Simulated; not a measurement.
# BAsO4: complex band structure

Aim: the decay constants that govern tunnelling through BAsO4.

Method: PBE DFT, plane waves, PAW files, in the first sound run; inputs show where later runs differ.

Report form: the programs' logs are mostly left out.

## (1) The structure

It takes space group I-4 (No. 82, tetragonal). Conventional cell: a = 4.492 Å, b = 4.492 Å, c = 6.812 Å, α = 90.00°, β = 90.00°, γ = 90.00°. Nearest to B lie 4 O at 1.47 Å. As has 4 O at 1.69 Å nearest. O has 1 B at 1.47 Å and 1 As at 1.69 Å nearest. Farther neighbours and most contacts between anions are not listed.

Coordinates:

```cif
data_structure
_symmetry_space_group_name_H-M 'I-4'
_symmetry_Int_Tables_number 82
_cell_length_a 4.4919
_cell_length_b 4.4919
_cell_length_c 6.8119
_cell_angle_alpha 90.000
_cell_angle_beta 90.000
_cell_angle_gamma 90.000
_cell_volume 137.44
loop_
_atom_site_label
_atom_site_type_symbol
_atom_site_symmetry_multiplicity
_atom_site_Wyckoff_symbol
_atom_site_fract_x
_atom_site_fract_y
_atom_site_fract_z
_atom_site_occupancy
B1 B 2 d 0.50000 0.00000 0.25000 1
As1 As 2 a 0.00000 0.00000 0.00000 1
O1 O 8 g 0.65915 0.77644 0.36748 1
```

## (2) The bulk crystal and its band edges

The energy window and the wavevectors of the next steps follow from the band edges, so these are searched first, off the mesh as well.

input.yaml reads:

```yaml
crystal:
  lattice:
    - [-2.2459350818, 2.2459350818, 3.4059291035]
    - [2.2459350818, -2.2459350818, 3.4059291035]
    - [2.2459350818, 2.2459350818, -3.4059291035]
  atoms:
    - { symbol: B, position: [0.25, 0.75, 0.5] }
    - { symbol: As, position: [0.0, 0.0, 0.0] }
    - { symbol: O, position: [0.14392095, 0.02663989, 0.43559105] }
    - { symbol: O, position: [0.2916701, 0.85607905, 0.88271894] }
    - { symbol: O, position: [0.59104884, 0.7083299, 0.56440895] }
    - { symbol: O, position: [0.97336011, 0.40895116, 0.11728106] }
kpoints:
  mp_grid: { grid: [7, 7, 7] }
  band_path: { path: [VBM, CBM], npoints: 30 }
scf:
  occupations: { method: fixed }
hamiltonian:
  xc: pbe
output:
  eigenvalues: true
```

Launch:

```sh
$ dft run input.yaml --threads 2 --pin off --max-ram 4096MiB --backend cpu --events-out ev --progress --plain --runs-dir out
```

The job ended after 33 s (2 threads of Arm Neoverse N1, shared host; peak memory 0.38 GiB; 52 s of CPU time).

This step gave:

- free energy: -7281.8856 eV
- Fermi energy: 3.606 eV
- gap on the k-mesh: 4.768 eV
- gap on path: 4.748 eV, by band count; negative where bands overlap
- direct gap on path: 5.215 eV
- edge places on path: 0, 0.8378 1/A along the path

The electronic bands at the labelled points (eV, zero at the Fermi level (highest filled level under fixed occupations); v1 is the highest filled band, c1 the lowest empty one):

| point | v4 | v3 | v2 | v1 | c1 | c2 |
| --- | --- | --- | --- | --- | --- | --- |
| VBM | -1.12 | -0.79 | -0.27 | 0.02 | 5.79 | 8.59 |
| halfway | -0.90 | -0.63 | -0.45 | -0.21 | 5.41 | 8.17 |
| CBM | -0.69 | -0.50 | -0.50 | -0.45 | 4.77 | 7.78 |

The searched edges give 4.75 eV, against 4.77 eV on the mesh.

## (3) Decaying states in the gap, plane (001), k-mesh 7×7×7

This step: PBE DFT, plane waves, PAW files; complex bands by layer matching along the plane's normal.

The same crystal is laid in a cell whose first two vectors span the (001) plane (indices of the standard conventional cell, whose axes can be ordered otherwise than in the bulk input). At fixed energy and wavevector in the plane the solver finds all kz, real and complex. A few wavevectors are listed, (0, 0), (-0.5, 0) and (0.5, 0) (two of them one point) in units of the plane's reciprocal vectors; the slowest state needn't be among them.

input.yaml reads:

```yaml
crystal:
  lattice:
    - [4.4918701636, 0.0, 0.0]
    - [0.0, 4.4918701636, 0.0]
    - [2.2459350818, 2.2459350818, 3.4059291035]
  atoms:
    - { symbol: B, position: [0.25, 0.75, 0.5] }
    - { symbol: As, position: [0.0, 0.0, 0.0] }
    - { symbol: O, position: [0.97336011, 0.85607905, 0.73496979] }
    - { symbol: O, position: [0.14392095, 0.7083299, 0.26503021] }
    - { symbol: O, position: [0.2916701, 0.40895116, 0.73496979] }
    - { symbol: O, position: [0.59104884, 0.02663989, 0.26503021] }
kpoints:
  mp_grid: { grid: [7, 7, 7] }
scf:
  occupations: { method: fixed }
hamiltonian:
  xc: pbe
output:
  eigenvalues: true
  transmission:
    leads: [[0, 0]]
    kpoints: [[0.0, 0.0], [-0.5, 0.0], [0.5, 0.0]]
    e_range: [-1.0, 5.75]
    de: 0.13
```

It took 58 s on 2 threads; peak memory 0.52 GiB; 97 s of CPU time.

This step gave:

| Item | Value |
| --- | --- |
| level to which the leads are filled | 2.384 eV from the Fermi level |
| decay constant at the filling level, zone centre | 0.4326 Å⁻¹ |
| decay constant at the filling level, slowest listed point | 0.4326 Å⁻¹ |

K parallel (0, 0); values up to 1.5 1/Å, a degenerate pair printed once or twice; energies at which all values exceed this have no row. The Im kz of the slowest decaying states by energy, zero at the highest filled level on the SCF mesh:

| energy (eV) | decay 1 (Å⁻¹) | decay 2 (Å⁻¹) | decay 3 (Å⁻¹) | decay 4 (Å⁻¹) |
| --- | --- | --- | --- | --- |
| -1.000 | 0.436 | 0.549 | 0.606 | - |
| -0.480 | 0.361 | 0.542 | 0.646 | - |
| 0.040 | 0.137 | 0.275 | 0.494 | 0.607 |
| 0.560 | 0.361 | 0.513 | 0.609 | 0.650 |
| 0.950 | 0.397 | 0.614 | 0.673 | 0.677 |
| 1.470 | 0.425 | 0.692 | 0.694 | 0.753 |
| 1.990 | 0.435 | 0.706 | 0.740 | 0.818 |
| 2.510 | 0.430 | 0.712 | 0.768 | 0.855 |
| 3.030 | 0.409 | 0.711 | 0.783 | 0.865 |
| 3.550 | 0.369 | 0.704 | 0.788 | 0.871 |
| 3.940 | 0.322 | 0.695 | 0.786 | 0.873 |
| 4.460 | 0.211 | 0.678 | 0.775 | 0.871 |
| 4.980 | 0.653 | 0.757 | 0.865 | 1.21 |
| 5.500 | 0.621 | 0.728 | 0.853 | 1.28 |

K parallel (-0.5, 0); values up to 1.5 1/Å, a degenerate pair printed once or twice; energies at which all values exceed this have no row. Table of Im kz of the slowest decaying states by energy, zero at the highest filled level on the SCF mesh:

| energy (eV) | decay 1 (Å⁻¹) | decay 2 (Å⁻¹) | decay 3 (Å⁻¹) | decay 4 (Å⁻¹) |
| --- | --- | --- | --- | --- |
| -1.00 | 0.198 | 0.457 | 0.465 | - |
| -0.61 | 0.374 | 0.561 | - | - |
| -0.35 | 0.185 | 0.612 | - | - |
| 0.04 | 0.100 | 0.464 | 0.679 | - |
| 0.30 | 0.326 | 0.571 | 0.699 | 0.727 |
| 0.69 | 0.452 | 0.675 | 0.709 | 0.796 |
| 0.95 | 0.504 | 0.722 | 0.727 | 0.823 |
| 1.34 | 0.560 | 0.741 | 0.789 | 0.850 |
| 1.60 | 0.587 | 0.752 | 0.822 | 0.862 |
| 1.99 | 0.619 | 0.767 | 0.864 | 0.874 |
| 2.38 | 0.642 | 0.780 | 0.879 | 0.896 |
| 2.64 | 0.653 | 0.787 | 0.879 | 0.914 |
| 3.03 | 0.662 | 0.797 | 0.874 | 0.937 |
| 3.29 | 0.665 | 0.804 | 0.867 | 0.948 |
| 3.68 | 0.662 | 0.821 | 0.846 | 0.962 |
| 3.94 | 0.655 | 0.831 | 0.970 | 1.42 |
| 4.33 | 0.634 | 0.825 | 0.977 | 1.41 |
| 4.59 | 0.612 | 0.821 | 0.981 | 1.40 |
| 4.98 | 0.558 | 0.814 | 0.984 | 1.39 |
| 5.24 | 0.500 | 0.810 | 0.986 | 1.39 |
| 5.63 | 0.324 | 0.806 | 0.986 | 1.40 |

K parallel (0.5, 0); values up to 1.5 1/Å, a degenerate pair printed once or twice; energies at which all values exceed this have no row. Im kz of the slowest decaying states against energy, zero at the highest filled level on the SCF mesh:

| energy (eV) | decay 1 (Å⁻¹) | decay 2 (Å⁻¹) | decay 3 (Å⁻¹) | decay 4 (Å⁻¹) |
| --- | --- | --- | --- | --- |
| -1.00 | 0.198 | 0.457 | 0.465 | - |
| -0.61 | 0.374 | 0.561 | - | - |
| -0.35 | 0.185 | 0.612 | - | - |
| 0.04 | 0.100 | 0.464 | 0.679 | - |
| 0.30 | 0.326 | 0.571 | 0.699 | 0.727 |
| 0.69 | 0.452 | 0.675 | 0.709 | 0.796 |
| 0.95 | 0.504 | 0.722 | 0.727 | 0.823 |
| 1.34 | 0.560 | 0.741 | 0.789 | 0.850 |
| 1.60 | 0.587 | 0.752 | 0.822 | 0.862 |
| 1.99 | 0.619 | 0.767 | 0.864 | 0.874 |
| 2.38 | 0.642 | 0.780 | 0.879 | 0.896 |
| 2.64 | 0.653 | 0.787 | 0.879 | 0.914 |
| 3.03 | 0.662 | 0.797 | 0.874 | 0.937 |
| 3.29 | 0.665 | 0.804 | 0.867 | 0.948 |
| 3.68 | 0.662 | 0.821 | 0.846 | 0.962 |
| 3.94 | 0.655 | 0.831 | 0.970 | 1.42 |
| 4.33 | 0.634 | 0.825 | 0.977 | 1.41 |
| 4.59 | 0.612 | 0.821 | 0.981 | 1.40 |
| 4.98 | 0.558 | 0.814 | 0.984 | 1.39 |
| 5.24 | 0.500 | 0.810 | 0.986 | 1.39 |
| 5.63 | 0.324 | 0.806 | 0.986 | 1.40 |

At the listed wavevectors the last open channel is at -0.09 eV and the next at +4.85 eV on the grid. At +2.38 eV, the grid energy nearest the filling level (the middle of the gap on the SCF mesh), the slowest state at the listed wavevectors decays with κ = 0.433 Å⁻¹, its amplitude falling by e over 2.3 Å. Through 1 nm of this crystal that state's transmission falls by exp(−2 × 0.433 Å⁻¹ × 10 Å) = 1.7e-4.

## (4) Decay over the two-dimensional zone

The listed points could miss the slowest state, so one energy near mid-gap is solved on a mesh of 12×12.

input.yaml, as its differences from that of step 3:

```diff
@@ -20,6 +20,2 @@
   eigenvalues: true
-  transmission:
-    leads: [[0, 0]]
-    kpoints: [[0.0, 0.0], [-0.5, 0.0], [0.5, 0.0]]
-    e_range: [-1.0, 5.75]
-    de: 0.13
+  transmission: { leads: [[0, 0]], kmesh: [12, 12], e_range: [2.37, 2.38], de: 0.05 }
```

Run time: 1.8 min. Hardware: 2 threads; peak memory 0.5 GiB; 2.9 min of CPU time.

Numbers from this step:

```yaml
least_decay_constant_on_the_mesh: 0.4327 Å⁻¹
```

Slowest decay constant (1/Å; 0 where a channel is open) over k1 and k2. At 2.3700 eV from the Fermi level.

Ten even steps from '0' (0.433) to '9' (0.809):
```
999976555689
987766555679
766556555579
655555555567
555551015666
555550005555
566651015555
676555555555
797555565566
997655566778
998655567999
999765556799
```
Columns: k1 (b1) from -0.5 to 0.417; rows upwards: k2 (b2) from -0.5 to 0.417.

The least value on the mesh is 0.433 Å⁻¹ at +2.37 eV. At that energy the listed points give about 0.433 Å⁻¹ by interpolation, so the mesh holds no clearly slower state.

## (5) Decaying states in the gap, plane (100), k-mesh 10×10×10

The same for the (100) plane, at (0, 0) and (0, -0.5), to see how the decay depends on direction.

input.yaml reads:

```yaml
crystal:
  lattice:
    - [4.4918701636, 0.0, 0.0]
    - [0.0, 6.811858207, 0.0]
    - [2.2459350818, 3.4059291035, 2.2459350818]
  atoms:
    - { symbol: B, position: [0.5, 0.25, 0.0] }
    - { symbol: As, position: [0.0, 0.0, 0.0] }
    - { symbol: O, position: [0.56440895, 0.97336011, 0.31830999] }
    - { symbol: O, position: [0.11728106, 0.14392095, 0.44712789] }
    - { symbol: O, position: [0.43559105, 0.2916701, 0.68169001] }
    - { symbol: O, position: [0.88271894, 0.59104884, 0.55287211] }
kpoints:
  mp_grid: { grid: [10, 10, 10] }
scf:
  occupations: { method: fixed }
hamiltonian:
  xc: pbe
output:
  eigenvalues: true
  transmission:
    leads: [[0, 0]]
    kpoints: [[0.0, 0.0], [0.0, -0.5]]
    e_range: [-1.0, 5.75]
    de: 0.13
```

Wall time 2.1 min (2 threads); peak memory 0.77 GiB.

Numbers from this step:

```yaml
fermi_energy: 3.626 eV
gap_on_the_k_mesh: 4.748 eV
level_to_which_the_leads_are_filled: 2.374 eV from the Fermi level
decay_constant_at_the_filling_level_zone_centre: 0.4375 Å⁻¹
decay_constant_at_the_filling_level_slowest_listed_point: 0.4375 Å⁻¹
```

K parallel (0, 0); values up to 1.5 1/Å, a degenerate pair printed once or twice; energies at which all values exceed this have no row. The Im kz of the slowest decaying states by energy, zero at the highest filled level on the SCF mesh:

| energy (eV) | decay 1 (Å⁻¹) | decay 2 (Å⁻¹) | decay 3 (Å⁻¹) | decay 4 (Å⁻¹) |
| --- | --- | --- | --- | --- |
| -1.000 | 0.264 | 0.329 | 0.361 | 0.662 |
| -0.480 | 0.0415 | 0.0447 | 0.125 | 0.183 |
| 0.040 | 0.202 | 0.298 | 0.313 | 0.317 |
| 0.560 | 0.377 | 0.478 | 0.516 | 0.613 |
| 0.950 | 0.408 | 0.550 | 0.578 | 0.698 |
| 1.470 | 0.431 | 0.618 | 0.630 | 0.734 |
| 1.990 | 0.440 | 0.664 | 0.667 | 0.760 |
| 2.510 | 0.435 | 0.686 | 0.703 | 0.778 |
| 3.030 | 0.415 | 0.696 | 0.728 | 0.791 |
| 3.550 | 0.377 | 0.694 | 0.745 | 0.804 |
| 3.940 | 0.330 | 0.684 | 0.752 | 0.814 |
| 4.460 | 0.217 | 0.661 | 0.754 | 0.828 |
| 4.980 | 0.625 | 0.746 | 0.794 | 0.846 |
| 5.500 | 0.567 | 0.722 | 0.729 | 0.900 |

K parallel (0, -0.5); values up to 1.5 1/Å, a degenerate pair printed once or twice; energies at which all values exceed this have no row. The Im kz of the slowest decaying states by energy, zero at the highest filled level on the SCF mesh:

| energy (eV) | decay 1 (Å⁻¹) | decay 2 (Å⁻¹) | decay 3 (Å⁻¹) | decay 4 (Å⁻¹) |
| --- | --- | --- | --- | --- |
| -1.000 | 0.152 | 0.152 | 0.295 | 0.295 |
| -0.480 | 0.164 | 0.347 | 0.381 | 1.01 |
| 0.040 | 0.139 | 0.401 | 0.453 | 0.484 |
| 0.560 | 0.447 | 0.502 | 0.588 | 0.670 |
| 0.950 | 0.547 | 0.548 | 0.649 | 0.751 |
| 1.470 | 0.590 | 0.638 | 0.709 | 0.828 |
| 1.990 | 0.620 | 0.620 | 0.697 | 0.756 |
| 2.510 | 0.639 | 0.735 | 0.796 | 0.926 |
| 3.030 | 0.649 | 0.760 | 0.828 | 0.828 |
| 3.550 | 0.651 | 0.774 | 0.852 | 0.982 |
| 3.940 | 0.646 | 0.780 | 0.864 | 0.993 |
| 4.460 | 0.629 | 0.780 | 0.870 | 0.997 |
| 4.980 | 0.593 | 0.769 | 0.864 | 0.979 |
| 5.500 | 0.488 | 0.488 | 0.738 | 0.845 |

At the listed wavevectors the last open channel is at -0.09 eV and the next at +4.85 eV on the grid. At +2.38 eV, the grid energy nearest the filling level (the middle of the gap on the SCF mesh), the slowest state at the listed wavevectors decays with κ = 0.438 Å⁻¹, its amplitude falling by e over 2.3 Å; the first such run, plane (001), gave 0.433 Å⁻¹.

## (6) Band edges under strain, strain -0.03

This step: PBE DFT, plane waves, PAW files.

The edges again under strain -0.03, with the ions at fixed fractions.

input.yaml reads:

```yaml
crystal:
  lattice:
    - [4.4918701636, 0.0, 0.0]
    - [0.0, 4.4918701636, 0.0]
    - [2.2459350818, 2.2459350818, 3.3037512304]
  atoms:
    - { symbol: B, position: [0.25, 0.75, 0.5] }
    - { symbol: As, position: [0.0, 0.0, 0.0] }
    - { symbol: O, position: [0.97336011, 0.85607905, 0.73496979] }
    - { symbol: O, position: [0.14392095, 0.7083299, 0.26503021] }
    - { symbol: O, position: [0.2916701, 0.40895116, 0.73496979] }
    - { symbol: O, position: [0.59104884, 0.02663989, 0.26503021] }
kpoints:
  mp_grid: { grid: [7, 7, 7] }
  band_path: { path: [VBM, CBM], npoints: 30 }
scf:
  occupations: { method: fixed }
hamiltonian:
  xc: pbe
output:
  eigenvalues: true
```

The job ended after 31 s (2 threads; peak memory 0.38 GiB; 47 s of CPU time).

Numbers from this step:

| Item | Value |
| --- | --- |
| free energy | -7281.7829 eV |
| Fermi energy | 3.953 eV |
| gap on the k-mesh | 5.015 eV |
| gap on path | 4.992 eV, by band count; negative where bands overlap |
| direct gap on path | 5.420 eV |
| edge places on path | 0, 0.8457 1/A along the path |

Electronic bands along the path, in eV, zero at the Fermi level (highest filled level under fixed occupations); # counts the bands kept:

| point | #8 | #9 | #10 | #11 | #12 | #13 |
| --- | --- | --- | --- | --- | --- | --- |
| VBM | -1.15 | -0.85 | -0.32 | 0.02 | 6.09 | 8.67 |
| halfway | -0.91 | -0.66 | -0.52 | -0.23 | 5.69 | 8.25 |
| CBM | -0.77 | -0.54 | -0.54 | -0.41 | 5.01 | 7.86 |

The searched edges give 4.99 eV, under the 5.01 eV of the mesh, which misses an edge.

## (7) Complex bands under strain, strain -0.03

This step: PBE DFT, plane waves, PAW files; complex bands by layer matching along the plane's normal.

The complex bands of the strained cell.

input.yaml, as its differences from that of step 6:

```diff
@@ -14,3 +14,2 @@
   mp_grid: { grid: [7, 7, 7] }
-  band_path: { path: [VBM, CBM], npoints: 30 }
 scf:
@@ -21 +20,6 @@
   eigenvalues: true
+  transmission:
+    leads: [[0, 0]]
+    kpoints: [[0.0, 0.0], [0.0, -0.5]]
+    e_range: [-1.0, 5.99]
+    de: 0.14
```

It took 43 s on 2 threads; peak memory 0.52 GiB; 70 s of CPU time.

Numbers from this step:

```
level to which the leads are filled                       : 2.507 eV from the Fermi level
decay constant at the filling level, zone centre          : 0.4404 Å⁻¹
decay constant at the filling level, slowest listed point : 0.4404 Å⁻¹
```

K parallel (0, 0); values up to 1.5 1/Å, a degenerate pair printed once or twice; energies at which all values exceed this have no row. Im kz of the slowest decaying states against energy, zero at the highest filled level on the SCF mesh:

| energy (eV) | decay 1 (Å⁻¹) | decay 2 (Å⁻¹) | decay 3 (Å⁻¹) | decay 4 (Å⁻¹) |
| --- | --- | --- | --- | --- |
| -1.00 | 0.417 | 0.516 | 0.528 | - |
| -0.72 | 0.151 | 0.151 | 0.303 | 0.482 |
| -0.44 | 0.307 | 0.531 | 0.638 | - |
| -0.16 | 0.202 | 0.429 | 0.569 | 0.677 |
| -0.02 | 0.247 | 0.474 | 0.585 | 0.694 |
| 0.12 | 0.279 | 0.279 | 0.282 | 0.514 |
| 0.40 | 0.333 | 0.447 | 0.447 | 0.582 |
| 0.68 | 0.370 | 0.540 | 0.540 | 0.640 |
| 0.96 | 0.396 | 0.603 | 0.661 | 0.691 |
| 1.24 | 0.416 | 0.650 | 0.650 | 0.674 |
| 1.52 | 0.429 | 0.685 | 0.685 | 0.778 |
| 1.80 | 0.438 | 0.693 | 0.712 | 0.817 |
| 2.08 | 0.442 | 0.699 | 0.734 | 0.843 |
| 2.36 | 0.442 | 0.703 | 0.750 | 0.853 |
| 2.50 | 0.440 | 0.705 | 0.757 | 0.857 |
| 2.78 | 0.434 | 0.706 | 0.768 | 0.865 |
| 3.06 | 0.424 | 0.706 | 0.775 | 0.872 |
| 3.34 | 0.408 | 0.704 | 0.780 | 0.877 |
| 3.62 | 0.387 | 0.700 | 0.782 | 0.881 |
| 3.90 | 0.360 | 0.695 | 0.782 | 0.883 |
| 4.18 | 0.324 | 0.687 | 0.779 | 0.885 |
| 4.46 | 0.274 | 0.678 | 0.775 | 0.885 |
| 4.74 | 0.201 | 0.667 | 0.768 | 0.885 |
| 5.02 | 0.654 | 0.758 | 0.882 | 1.28 |
| 5.30 | 0.638 | 0.746 | 0.879 | 1.28 |
| 5.58 | 0.620 | 0.731 | 0.874 | 1.27 |
| 5.86 | 0.598 | 0.714 | 0.868 | 1.26 |

K parallel (0, -0.5); values up to 1.5 1/Å, a degenerate pair printed once or twice; energies at which all values exceed this have no row. Im kz of the slowest decaying states against energy, zero at the highest filled level on the SCF mesh:

| energy (eV) | decay 1 (Å⁻¹) | decay 2 (Å⁻¹) | decay 3 (Å⁻¹) | decay 4 (Å⁻¹) |
| --- | --- | --- | --- | --- |
| -1.00 | 0.181 | 0.381 | 0.457 | - |
| -0.72 | 0.347 | 0.525 | - | - |
| -0.44 | 0.143 | 0.578 | - | - |
| -0.16 | 0.351 | 0.630 | - | - |
| -0.02 | 0.445 | 0.652 | - | - |
| 0.12 | 0.204 | 0.509 | 0.673 | - |
| 0.40 | 0.368 | 0.603 | 0.697 | 0.719 |
| 0.68 | 0.454 | 0.671 | 0.706 | 0.766 |
| 0.96 | 0.514 | 0.722 | 0.725 | 0.795 |
| 1.24 | 0.559 | 0.738 | 0.769 | 0.816 |
| 1.52 | 0.594 | 0.753 | 0.806 | 0.831 |
| 1.80 | 0.623 | 0.766 | 0.836 | 0.841 |
| 2.08 | 0.647 | 0.778 | 0.849 | 0.862 |
| 2.36 | 0.666 | 0.789 | 0.853 | 0.884 |
| 2.50 | 0.674 | 0.794 | 0.853 | 0.893 |
| 2.78 | 0.687 | 0.804 | 0.853 | 0.909 |
| 3.06 | 0.697 | 0.814 | 0.849 | 0.923 |
| 3.34 | 0.703 | 0.833 | 0.933 | 1.43 |
| 3.62 | 0.705 | 0.833 | 0.942 | 1.42 |
| 3.90 | 0.703 | 0.832 | 0.948 | 1.41 |
| 4.18 | 0.696 | 0.830 | 0.953 | 1.40 |
| 4.46 | 0.683 | 0.827 | 0.957 | 1.39 |
| 4.74 | 0.663 | 0.824 | 0.959 | 1.39 |
| 5.02 | 0.633 | 0.820 | 0.960 | 1.39 |
| 5.30 | 0.587 | 0.817 | 0.961 | 1.39 |
| 5.58 | 0.517 | 0.816 | 0.961 | 1.42 |
| 5.86 | 0.394 | 0.816 | 0.961 | 1.44 |

At the listed wavevectors the last open channel is at -0.02 eV and the next at +5.02 eV on the grid. At +2.50 eV, the grid energy nearest the filling level (the middle of the gap on the SCF mesh), the slowest state at the listed wavevectors decays with κ = 0.440 Å⁻¹, its amplitude falling by e over 2.3 Å; the first such run, plane (001), gave 0.433 Å⁻¹ over as many of its listed wavevectors.

## (8) Band edges under strain, k-mesh 6×6×6, strain 0.03

This step: PBE DFT, plane waves, PAW files.

The edges again under strain +0.03, with the ions at fixed fractions.

input.yaml, as its differences from that of step 7:

```diff
@@ -4,3 +4,3 @@
     - [0.0, 4.4918701636, 0.0]
-    - [2.2459350818, 2.2459350818, 3.3037512304]
+    - [2.2459350818, 2.2459350818, 3.5081069766]
   atoms:
@@ -13,3 +13,4 @@
 kpoints:
-  mp_grid: { grid: [7, 7, 7] }
+  mp_grid: { grid: [6, 6, 6] }
+  band_path: { path: [VBM, CBM], npoints: 30 }
 scf:
@@ -20,6 +21 @@
   eigenvalues: true
-  transmission:
-    leads: [[0, 0]]
-    kpoints: [[0.0, 0.0], [0.0, -0.5]]
-    e_range: [-1.0, 5.99]
-    de: 0.14
```

It took 28 s on 2 threads; peak memory 0.32 GiB; 41 s of CPU time.

This step gave:

* free energy: -7281.9099 eV
* Fermi energy: 3.329 eV
* gap on the k-mesh: 4.467 eV
* gap on path: 4.467 eV, by band count; negative where bands overlap
* direct gap on path: 4.960 eV
* edge places on path: 0, 0.8955 1/A along the path

(Continued in part 2 of 2.)

[Logs are printed without paths, hosts, clocks, repeated set-up lines and the standing remarks that a program may print on its own settings, such as how far it seeks lower states.]

[Hosts, paths, dates, database ids (printed as entryN), source tags and the programs' standing remarks are cut or masked in the printed files.]
